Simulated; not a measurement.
# Bands by layer and vacuum level of bilayer ScHCl

Wanted: the bands by layer, the work function or ionisation potential, and valence spectra of bilayer ScHCl.

Main program and level: unnamed code; DFT, PBEsol, plane-wave PAW, default files, scalar-relativistic, in the first sound run; inputs show where later runs differ.

**1. Starting point**

It takes space group R-3m (No. 166, trigonal). Conventional cell: a = 3.495 Å, b = 3.495 Å, c = 27.695 Å, α = 90.00°, β = 90.00°, γ = 120.00°. Nearest to Sc lie 4 H at 2.00 to 2.08 Å and 3 Cl at 2.59 Å. Nearest to Cl lie 3 Sc at 2.59 Å. Nearest to H lie 4 Sc at 2.00 to 2.08 Å. Farther neighbours and most contacts between anions are not listed.

Coordinates:

```cif
data_structure
_symmetry_space_group_name_H-M 'P 1'
_symmetry_Int_Tables_number 1
_cell_length_a 9.4497
_cell_length_b 9.4497
_cell_length_c 9.4497
_cell_angle_alpha 21.315
_cell_angle_beta 21.315
_cell_angle_gamma 21.315
_cell_volume 97.67
loop_
_atom_site_label
_atom_site_type_symbol
_atom_site_fract_x
_atom_site_fract_y
_atom_site_fract_z
_atom_site_occupancy
Sc1 Sc 0.12137 0.12137 0.12137 1
Sc2 Sc 0.87863 0.87863 0.87863 1
Cl3 Cl 0.60370 0.60370 0.60370 1
Cl4 Cl 0.39630 0.39630 0.39630 1
H5 H 0.19364 0.19364 0.19364 1
H6 H 0.80636 0.80636 0.80636 1
```

**2. The crystal that the slab is cut from**

The crystal itself, as given and without relaxation, is the reference for what the surface changes.

File input.yaml:

```yaml
crystal:
  lattice:
    - [1.7476266831, 1.0089927359, 9.2316645878]
    - [-1.7476266831, 1.0089927359, 9.2316645878]
    - [0.0, -2.0179854718, 9.2316645878]
  atoms:
    - { symbol: Sc, position: [0.12136749, 0.12136749, 0.12136749] }
    - { symbol: Sc, position: [0.87863251, 0.87863251, 0.87863251] }
    - { symbol: Cl, position: [0.60369742, 0.60369742, 0.60369742] }
    - { symbol: Cl, position: [0.39630258, 0.39630258, 0.39630258] }
    - { symbol: H, position: [0.19363844, 0.19363844, 0.19363844] }
    - { symbol: H, position: [0.80636156, 0.80636156, 0.80636156] }
kpoints:
  mp_grid: { grid: [8, 8, 8] }
scf:
  occupations: { method: fermi_dirac, width: 0.05 }
  n_extra_bands: 4
hamiltonian:
  xc: pbesol
  pseudopotentials: { kind: paw }
output:
  forces: true
  stress: true
```

Started as:

```bash
$ dft run input.yaml --threads 4 --pin off --max-ram 12288MiB --backend cpu --events-out ev --progress --plain --runs-dir out
```

Numbers of over 12 decimals in the logs are rounded to 6 here.

Output:

```text
basis.fft_grid_basis auto: the FFT boxes are laid along the combinations [[1, 0, -1], [0, 1, -1], [0, 0, 1]] of the cell's own vectors, 3.495, 3.495 and 9.450 Å long. The dense box has 24×24×64 points. Along the cell's own vectors, as sized, it would have 64×64×64, 7.11 times as many. Of the 12 symmetry operations that the crystal satisfies within crystal.symmetry.tolerance (time reversal apart; of a slab, those that [...]
scf.n_extra_bands = 4 over 19 filled bands (N_el = 38.0): the run solves 23 bands
Engine: dft, x86_64-unknown-linux-gnu
Pseudopotentials: kind: paw
Pseudopotential: Sc, paw, valence charge 11, recommended cutoff 420 eV (normal), Sc.paw
Pseudopotential: Cl, paw, valence charge 7, recommended cutoff 420 eV (normal), Cl.paw
Pseudopotential: H, paw, valence charge 1, recommended cutoff 420 eV (normal), H.paw
Functional definition: PBEsol
  exchange = pbesol_x
  correlation = pbesol_c
Crystal: 6 atoms, lattice volume = 97.672 Å³
Basis set: ecut = 420 eV, 1903 PW (Γ), FFT grids on a1−a3, a2−a3, a3, exchange–correlation on 48×48×128 points (8 copies of the dense FFT grid, shifted against one another)
Bands: 23, of which v1, the nominal top of the filled ones, is band 19 counted from 1 (18 counted from 0)
Symmetry: 12 space group operations
Space group: R-3m (ITA 166), of the structure as read, at distance tolerance 4.6e-5 Å
k-points: 65 of 512
Non-local potential: Sc, projectors of the file, l = 0: 3, l = 1: 2, l = 2: 3, l = 3: 1
Non-local potential: Cl, projectors of the file, l = 0: 2, l = 1: 2, l = 2: 2
Non-local potential: H, projectors of the file, l = 0: 2, l = 1: 1
PAW form: soft (Blöchl's): semilocal exchange-correlation on the pseudo side does not see the compensation charge
PAW frozen core: Sc, regenerated for the run's functional, and the local potential with it (the file was generated under x = pbe(κ = 0.804, μ = 0.219515), c = pbe(β = 0.066725))
PAW frozen core: Cl, regenerated for the run's functional, and the local potential with it (the file was generated under x = pbe(κ = 0.804, μ = 0.219515), c = pbe(β = 0.066725))
PAW one-centre angular grid: Sc, 590 points (default); XC on 64 Gauss nodes
PAW one-centre angular grid: Cl, 110 points (default); XC on 64 Gauss nodes
PAW one-centre angular grid: H, 110 points (default); XC on 64 Gauss nodes
Initial density: superposition of atomic densities (neutral atoms: chi_scale 0, normalization atom), corrected by the library's trained network
Initial wavefunctions: pseudopotential atomic-orbital guess
Functional: x = pbesol(κ = 0.804, μ = 0.123457), c = pbesol(β = 0.046)
SCF iter   1: F=—  HF=-6384.217787 eV  |F-HF|=—  |Δ(HF+E_count)|=         —  Δρ=5.52e-3  dr2=3.50e-2  ethr=1.77e-3  ⟨swp⟩=4.8  Hψ=6665  notcnv=0
preconditioner: auto → LDOS  [metal: Δε(μ)=0.091 eV  Ē_g=8.352 eV  σ=0.050 eV  W_gap=0.36  n_scr=24 (ndim 8)  ℏωp=17.6 eV  f_vac=0.098  D(μ)=1.05/eV (n_scr^D=4)  β→1.0]
SCF iter   2: F=—  HF=-6384.219547 eV  |F-HF|=—  |Δ(HF+E_count)|=   1.76e-3  Δρ=4.22e-3  dr2=4.08e-2  ethr=9.21e-5  ⟨swp⟩=2.1  Hψ=2995  notcnv=0
SCF iter   3: F=—  HF=-6384.210475 eV  |F-HF|=—  |Δ(HF+E_count)|=   9.07e-3  Δρ=1.11e-3  dr2=3.55e-3  ethr=9.21e-5  ⟨swp⟩=2.0  Hψ=2453  notcnv=0
SCF iter   4: F=—  HF=-6384.209724 eV  |F-HF|=—  |Δ(HF+E_count)|=   7.51e-4  Δρ=2.45e-4  dr2=7.14e-5  ethr=9.33e-6  ⟨swp⟩=2.0  Hψ=2311  notcnv=0
SCF iter   5: F=—  HF=-6384.209678 eV  |F-HF|=—  |Δ(HF+E_count)|=   4.66e-5  Δρ=4.51e-5  dr2=1.89e-6  ethr=1.88e-7  ⟨swp⟩=2.0  Hψ=2195  notcnv=0
SCF iter   6: F=—  HF=-6384.209678 eV  |F-HF|=—  |Δ(HF+E_count)|=   5.78e-7  Δρ=1.44e-5  dr2=1.54e-7  ethr=4.98e-9  ⟨swp⟩=2.2  Hψ=2451  notcnv=0
SCF iter   7: F=-6384.209678 eV  HF=-6384.209678 eV  |F-HF|=8.38e-9  |Δ(HF+E_count)|=   4.45e-8  Δρ=4.44e-6  dr2=1.89e-8  ethr=2.63e-10  ⟨swp⟩=4.0  Hψ=5124  notcnv=0
SCF 1 converged in 7 iterations: F = -6384.209678 eV  dr2 = 1.89e-8
  greatest PAW one-centre occupation: 0.998 electrons in one spin orbital (limit 2), on the Sc atom at site 1 (counted from 0), in its partial waves of l = 0
SCF converged after 7 iterations
Free energy (F): -6384.209678 eV
Harris-Foulkes:  -6384.209678 eV  (|F-HF|=8.38e-9)
Internal energy: -6384.200324 eV  (E = F + TS)
E sigma→0 (E₀):  -6384.205001 eV
Entropy (-TS):   -0.009355 eV (-1.559 meV/atom)
Fermi energy:    7.902123 eV
--- Per-component energies (eV) ---
  E_band       = -409.373385
  E_kinetic    = 874.604785
  E_local      = -3009.701342  (includes V_loc(G=0)·N_el)
  E_nonlocal   = 225.989425
  E_hartree    = 1126.660266
  E_xc         = -439.182331
  E_vxc        = -526.765004  (∫ρ·V_xc dr)
  E_paw        = -3148.001565  (= ΣΔE_a)
  E_vpaw       = -226.821050  (= ΣTr[D̂ρ^β])
  E_aug_tail   = -0.002141  (compensation charges beyond the density's cutoff)
  E_ewald      = -2014.982335
  E_core_change = 0.414914  (= ΣΔE_core)
  E_smearing   = -0.009355  (= −TS)
  E_closure    = 0.000000  (closes the sum)
  Σ components = -6384.209678   (vs F -6384.209678, Δ=0.00e0)
--- Forces (eV/Å), atoms counted from 1 ---
  atom   1  Sc     0.00000000     0.00000000    -0.14645511
  atom   2  Sc     0.00000000    -0.00000000     0.14645511
  atom   3  Cl     0.00000000     0.00000000    -0.28903219
  atom   4  Cl     0.00000000    -0.00000000     0.28903219
  atom   5  H      0.00000000     0.00000000    -0.00526084
  atom   6  H      0.00000000    -0.00000000     0.00526084
  max |Σ_I F_I| component: 8.67e-19 eV/Å
--- Stress (GPa, compression-positive) ---
       -2.436611       0.000000       0.000000
        0.000000      -2.436611      -0.000000
        0.000000      -0.000000      -2.103066
  P = ⅓ Tr σ = -2.3254 GPa (-23.254 kbar)
```

Elapsed: 1.4 s, on 4 threads of Intel Xeon Platinum 8488C (Sapphire Rapids), shared host; peak memory 0.53 GiB.

Numbers from this step:

```
free energy             : -6384.2097 eV
energy at zero smearing : -6384.2050 eV
smearing term TS        : 0.009355 eV
Fermi energy            : 7.902 eV
symmetry operations     : 12
pressure                : -2.325 GPa
```

Forces of up to 0.29 eV/Å remain, so this geometry is not at rest at this level. At -2.3 GPa the cell is away from the equilibrium volume of this level: left free, it would shrink.

**3. Relaxation**

System of this step: ScHCl. The cell holds 12 atoms: 4 Cl, 4 Sc and 4 H. Cell: a = 3.495 Å, b = 3.495 Å, c = 29.975 Å, α = 90.0°, β = 90.0°, γ = 120.0°. It derives from ScHCl. How the cell was made: sheets cut from a layered crystal; 2 sheets. Regions: L1, 1 atom (1 Cl); L2, 1 atom (1 Sc); L3, 1 atom (1 H); rest, 9 atoms (3 H, 3 Sc and 3 Cl). Vacuum lies along c.

The cut or typed positions aren't at rest, and spectra shift with geometry, so the relaxation comes first. A dispersion term is on, which sets the spacing of the sheets.

File input.yaml:

```yaml
crystal:
  lattice:
    - [3.495253366, 0.0, 0.0]
    - [-1.747626683, 3.026978208, 0.0]
    - [0.0, 0.0, 29.9754633882]
  atoms:
    - { symbol: Cl, position: [0.0, 0.0, 0.749795361] }
    - { symbol: Sc, position: [0.333333333, 0.666666667, 0.695839932] }
    - { symbol: H, position: [0.666666667, 0.333333333, 0.678906839] }
    - { symbol: H, position: [0.333333333, 0.666666667, 0.629067202] }
    - { symbol: Sc, position: [0.666666667, 0.333333333, 0.612134109] }
    - { symbol: Cl, position: [0.0, 0.0, 0.55817868] }
    - { symbol: Cl, position: [0.333333333, 0.666666667, 0.44182132] }
    - { symbol: Sc, position: [0.666666667, 0.333333333, 0.387865891] }
    - { symbol: H, position: [0.0, 0.0, 0.370932798] }
    - { symbol: H, position: [0.666666667, 0.333333333, 0.321093161] }
    - { symbol: Sc, position: [0.0, 0.0, 0.304160068] }
    - { symbol: Cl, position: [0.333333333, 0.666666667, 0.250204639] }
kpoints:
  mp_grid: { grid: [12, 12, 1] }
scf:
  occupations: { method: fermi_dirac, width: 0.05 }
  n_extra_bands: 11
hamiltonian:
  xc: pbesol
  pseudopotentials: { kind: paw }
  dispersion: d3bj
output:
  forces: true
  write_potential: true
  volumetric_format: []
relax:
  f_tol: 0.03
  max_steps: 45
```

Output:

```text
[...]
Crystal: 12 atoms, lattice volume = 317.142 Å³
Basis set: ecut = 420 eV, 6203 PW (Γ), exchange–correlation on 48×48×432 points (8 copies of the dense FFT grid, shifted against one another)
Bands: 49, of which v1, the nominal top of the filled ones, is band 38 counted from 1 (37 counted from 0)
Symmetry: 12 space group operations
[...]
k-points: 19 of 144
[...]
SCF iter   1: F=—  HF=-12770.574502 eV  |F-HF|=—  |Δ(HF+E_count)|=         —  Δρ=4.26e-3  dr2=8.71e-2  ethr=1.77e-3  ⟨swp⟩=6.5  Hψ=3784  notcnv=0
[...]
SCF iter   6: F=-12770.560475 eV  HF=-12770.560474 eV  |F-HF|=5.06e-7  |Δ(HF+E_count)|=   4.25e-6  Δρ=1.38e-5  dr2=5.04e-7  ethr=8.31e-9  ⟨swp⟩=9.2  Hψ=7494  notcnv=0
SCF 1 converged in 6 iterations: F = -12770.560475 eV  dr2 = 5.04e-7
[...]
relax step   1: F+E_penalty+E_count = -12770.56047451 eV  Δ(F+E_penalty+E_count) = +0.000e0 eV  max|allowed force component| = 3.515e-1 eV/Å  Δτ_max = 0.0000 Å  (6 SCF iters, dr2 threshold 2.25e-5 eV, accepted)
[...]
iter 1 solved again at ethr=5.34e-4 eV; its pass at ethr=3.10e-3 eV (dr2=4.06e-1 eV) is discarded
[...]
SCF iter   6: F=-12770.571543 eV  HF=-12770.571543 eV  |F-HF|=2.07e-7  |Δ(HF+E_count)|=   1.85e-6  Δρ=1.76e-5  dr2=1.24e-6  ethr=1.02e-8  ⟨swp⟩=11.7  Hψ=7516  notcnv=0
SCF 2 converged in 6 iterations: F = -12770.571543 eV  dr2 = 1.24e-6
  Residual-converged pass: ⟨swp⟩=1.0  Hψ=1007  notcnv=0  max |occ|·‖R‖ = 7.1e-9 eV (tolerance 1.0e-8 eV)  dr2=1.24e-6  dr2_onsite=2.50e-8  max |Δocc| = 7.8e-11
relax step   2: F+E_penalty+E_count = -12770.57154344 eV  Δ(F+E_penalty+E_count) = -1.107e-2 eV  max|allowed force component| = 2.533e-1 eV/Å  Δτ_max = 0.1938 Å  (6 SCF iters, dr2 threshold 7.72e-6 eV, accepted)
[...]
SCF iter   6: F=-12770.637339 eV  HF=-12770.637339 eV  |F-HF|=1.77e-7  |Δ(HF+E_count)|=   1.20e-6  Δρ=1.66e-5  dr2=9.32e-7  ethr=5.28e-9  ⟨swp⟩=11.9  Hψ=7955  notcnv=0
SCF 3 converged in 6 iterations: F = -12770.637339 eV  dr2 = 9.32e-7
[...]
relax step   3: F+E_penalty+E_count = -12770.63733873 eV  Δ(F+E_penalty+E_count) = -6.580e-2 eV  max|allowed force component| = 7.163e-2 eV/Å  Δτ_max = 0.1620 Å  (6 SCF iters, dr2 threshold 4.01e-6 eV, accepted)
[...]
relax step   4: F+E_penalty+E_count = -12770.66075238 eV  Δ(F+E_penalty+E_count) = -2.341e-2 eV  max|allowed force component| = 8.555e-2 eV/Å  Δτ_max = 0.1951 Å  (8 SCF iters, accepted)
SCF iter   1: F=—  HF=-12770.664124 eV  |F-HF|=—  |Δ(HF+E_count)|=         —  Δρ=8.08e-4  dr2=5.30e-3  ethr=6.75e-5  ⟨swp⟩=2.1  Hψ=1769  notcnv=0  defer=20
[...]
SCF iter   6: F=-12770.663736 eV  HF=-12770.663736 eV  |F-HF|=2.85e-8  |Δ(HF+E_count)|=   1.39e-7  Δρ=2.13e-6  dr2=1.62e-8  ethr=1.32e-10  ⟨swp⟩=10.3  Hψ=6487  notcnv=0
SCF 5 converged in 6 iterations: F = -12770.663736 eV  dr2 = 1.62e-8
relax step   5: F+E_penalty+E_count = -12770.66373643 eV  Δ(F+E_penalty+E_count) = -2.984e-3 eV  max|allowed force component| = 1.980e-2 eV/Å  Δτ_max = 0.0158 Å  (6 SCF iters, accepted)
NSCF: frozen V_eff on 19 k-points
the band table was solved once a step of the walk had ended and its energy, with any forces and stress, was formed, with the checks that follow a solve (4559 applications of the Hamiltonian). They found nothing against the state; the energy, forces and stress were not computed again (output.eigenvalues in the input reference)
WARN: The input density's exchange-correlation potential varies sharply where the density is thin. Do not read a vacuum level from v_tot or v_xc, or from such a field of the output density. On a cell that repeats whose density bears no net charge and no dipole along the vacuum's axis use v_es (v_loc + v_h of the components); under efield.dipole_correction with no amplitude use v_es + v_field, which holds any external [...]
SCF converged after 6 iterations
Free energy (F): -12770.663736 eV
[...]
Internal energy: -12770.644182 eV  (E = F + TS)
E sigma→0 (E₀):  -12770.653959 eV
Entropy (-TS):   -0.019554 eV (-1.630 meV/atom)
Fermi energy:    3.488296 eV
[...]
--- Forces (eV/Å), atoms counted from 1 ---
  atom   1  Cl     0.00000000     0.00000000    -0.00182112
  atom   2  Sc     0.00000000    -0.00000000    -0.01840355
  atom   3  H     -0.00000000     0.00000000    -0.00261283
  atom   4  H     -0.00000000    -0.00000000    -0.01962888
  atom   5  Sc    -0.00000000     0.00000000     0.01572951
  atom   6  Cl     0.00000000    -0.00000000     0.01980028
  atom   7  Cl     0.00000000     0.00000000    -0.01980028
  atom   8  Sc     0.00000000    -0.00000000    -0.01572951
  atom   9  H      0.00000000     0.00000000     0.01962888
  atom  10  H      0.00000000    -0.00000000     0.00261283
  atom  11  Sc    -0.00000000     0.00000000     0.01840355
  atom  12  Cl     0.00000000    -0.00000000     0.00182112
  max |Σ_I F_I| component: 9.54e-18 eV/Å
--- Band table (eV; the first three rows and the last of 19) ---
  k-point 0: bands = [... 34 lower, -0.6230, -0.1881, 3.8213, 3.8213, 3.8251, 3.8251, 4.0818, 4.1317, ... 7 higher]
  k-point 1: bands = [... 34 lower, -0.5558, -0.2560, 3.5606, 3.5694, 3.8017, 3.8151, 4.1144, 4.1602, ... 7 higher]
  k-point 2: bands = [... 34 lower, -0.6528, -0.5137, 3.0658, 3.0830, 3.8328, 3.8451, 4.0934, 4.1346, ... 7 higher]
  k-point 18: bands = [... 34 lower, -1.8256, -1.8256, 1.9024, 1.9024, 4.6507, 4.6562, 4.6570, 4.6570, ... 7 higher]
--- Relaxed structure (5 steps of the walk, 5 accepted, 0 SCFs on fresh bases) ---
  F+E_penalty+E_count = -12770.66373643 eV   max|allowed force component| = 1.980e-2 eV/Å
  atoms:
    - { symbol: Cl, position: [-2.1447079081799092e-17, 0, 0.734658] }
    - { symbol: Sc, position: [0.333333, 0.666667, 0.682291] }
    - { symbol: H, position: [0.666667, 0.333333, 0.665674] }
    - { symbol: H, position: [0.333333, 0.666667, 0.616209] }
    - { symbol: Sc, position: [0.666667, 0.333333, 0.599470] }
    - { symbol: Cl, position: [-1.5317905955125805e-17, 0, 0.547367] }
    - { symbol: Cl, position: [0.333333, 0.666667, 0.452633] }
    - { symbol: Sc, position: [0.666667, 0.333333, 0.400530] }
    - { symbol: H, position: [1.8218040451255643e-17, 0, 0.383791] }
    - { symbol: H, position: [0.666667, 0.333333, 0.334326] }
    - { symbol: Sc, position: [1.9196256486001642e-17, 0, 0.317709] }
    - { symbol: Cl, position: [0.333333, 0.666667, 0.265342] }
```

Run time: 17 s. Hardware: 4 threads; peak memory 0.94 GiB.

Relaxation path:

```
step  energy less that of the first step (eV)  largest force component (eV/Å)
   1                                   0.0000                          0.3515
   2                                  -0.0111                          0.2533
   3                                  -0.0769                          0.0716
   4                                  -0.1003                          0.0856
   5                                  -0.1033                          0.0198
```

Forces are held to the 12 operations that the run works with; a distortion that breaks them can't arise in this run.

The atoms that moved most (Å):

```
atom     dx     dy      dz  length
Cl12  0.000  0.000   0.454   0.454
 Cl1  0.000  0.000  -0.454   0.454
 Sc2  0.000  0.000  -0.406   0.406
Sc11  0.000  0.000   0.406   0.406
 H10  0.000  0.000   0.397   0.397
  H3  0.000  0.000  -0.397   0.397
  H4  0.000  0.000  -0.385   0.385
  H9  0.000  0.000   0.385   0.385
```

Numbers from this step:

- free energy: -12770.6637 eV
- energy at zero smearing: -12770.6540 eV
- smearing term TS: 0.01955 eV
- Fermi energy: 3.488 eV
- work function, upper face: 3.746 eV
- work function, lower face: 3.746 eV

The relaxation ends 8.6 meV an atom lower, with a largest force component of 0.020 eV/Å.

(Part 1 of 4 ends here.)

[Logs are printed without paths, hosts, clocks, repeated set-up lines and the standing remarks that a program may print on its own settings, such as how far it seeks lower states.]

[Hosts, paths, dates, database ids (printed as entryN), source tags and the programs' standing remarks are cut or masked in the printed files.]

[Maps of the electrostatic potential energy from the program leave out the sawtooth potential of an applied field or a dipole correction, so their vacuum need not be flat; work functions include it.]
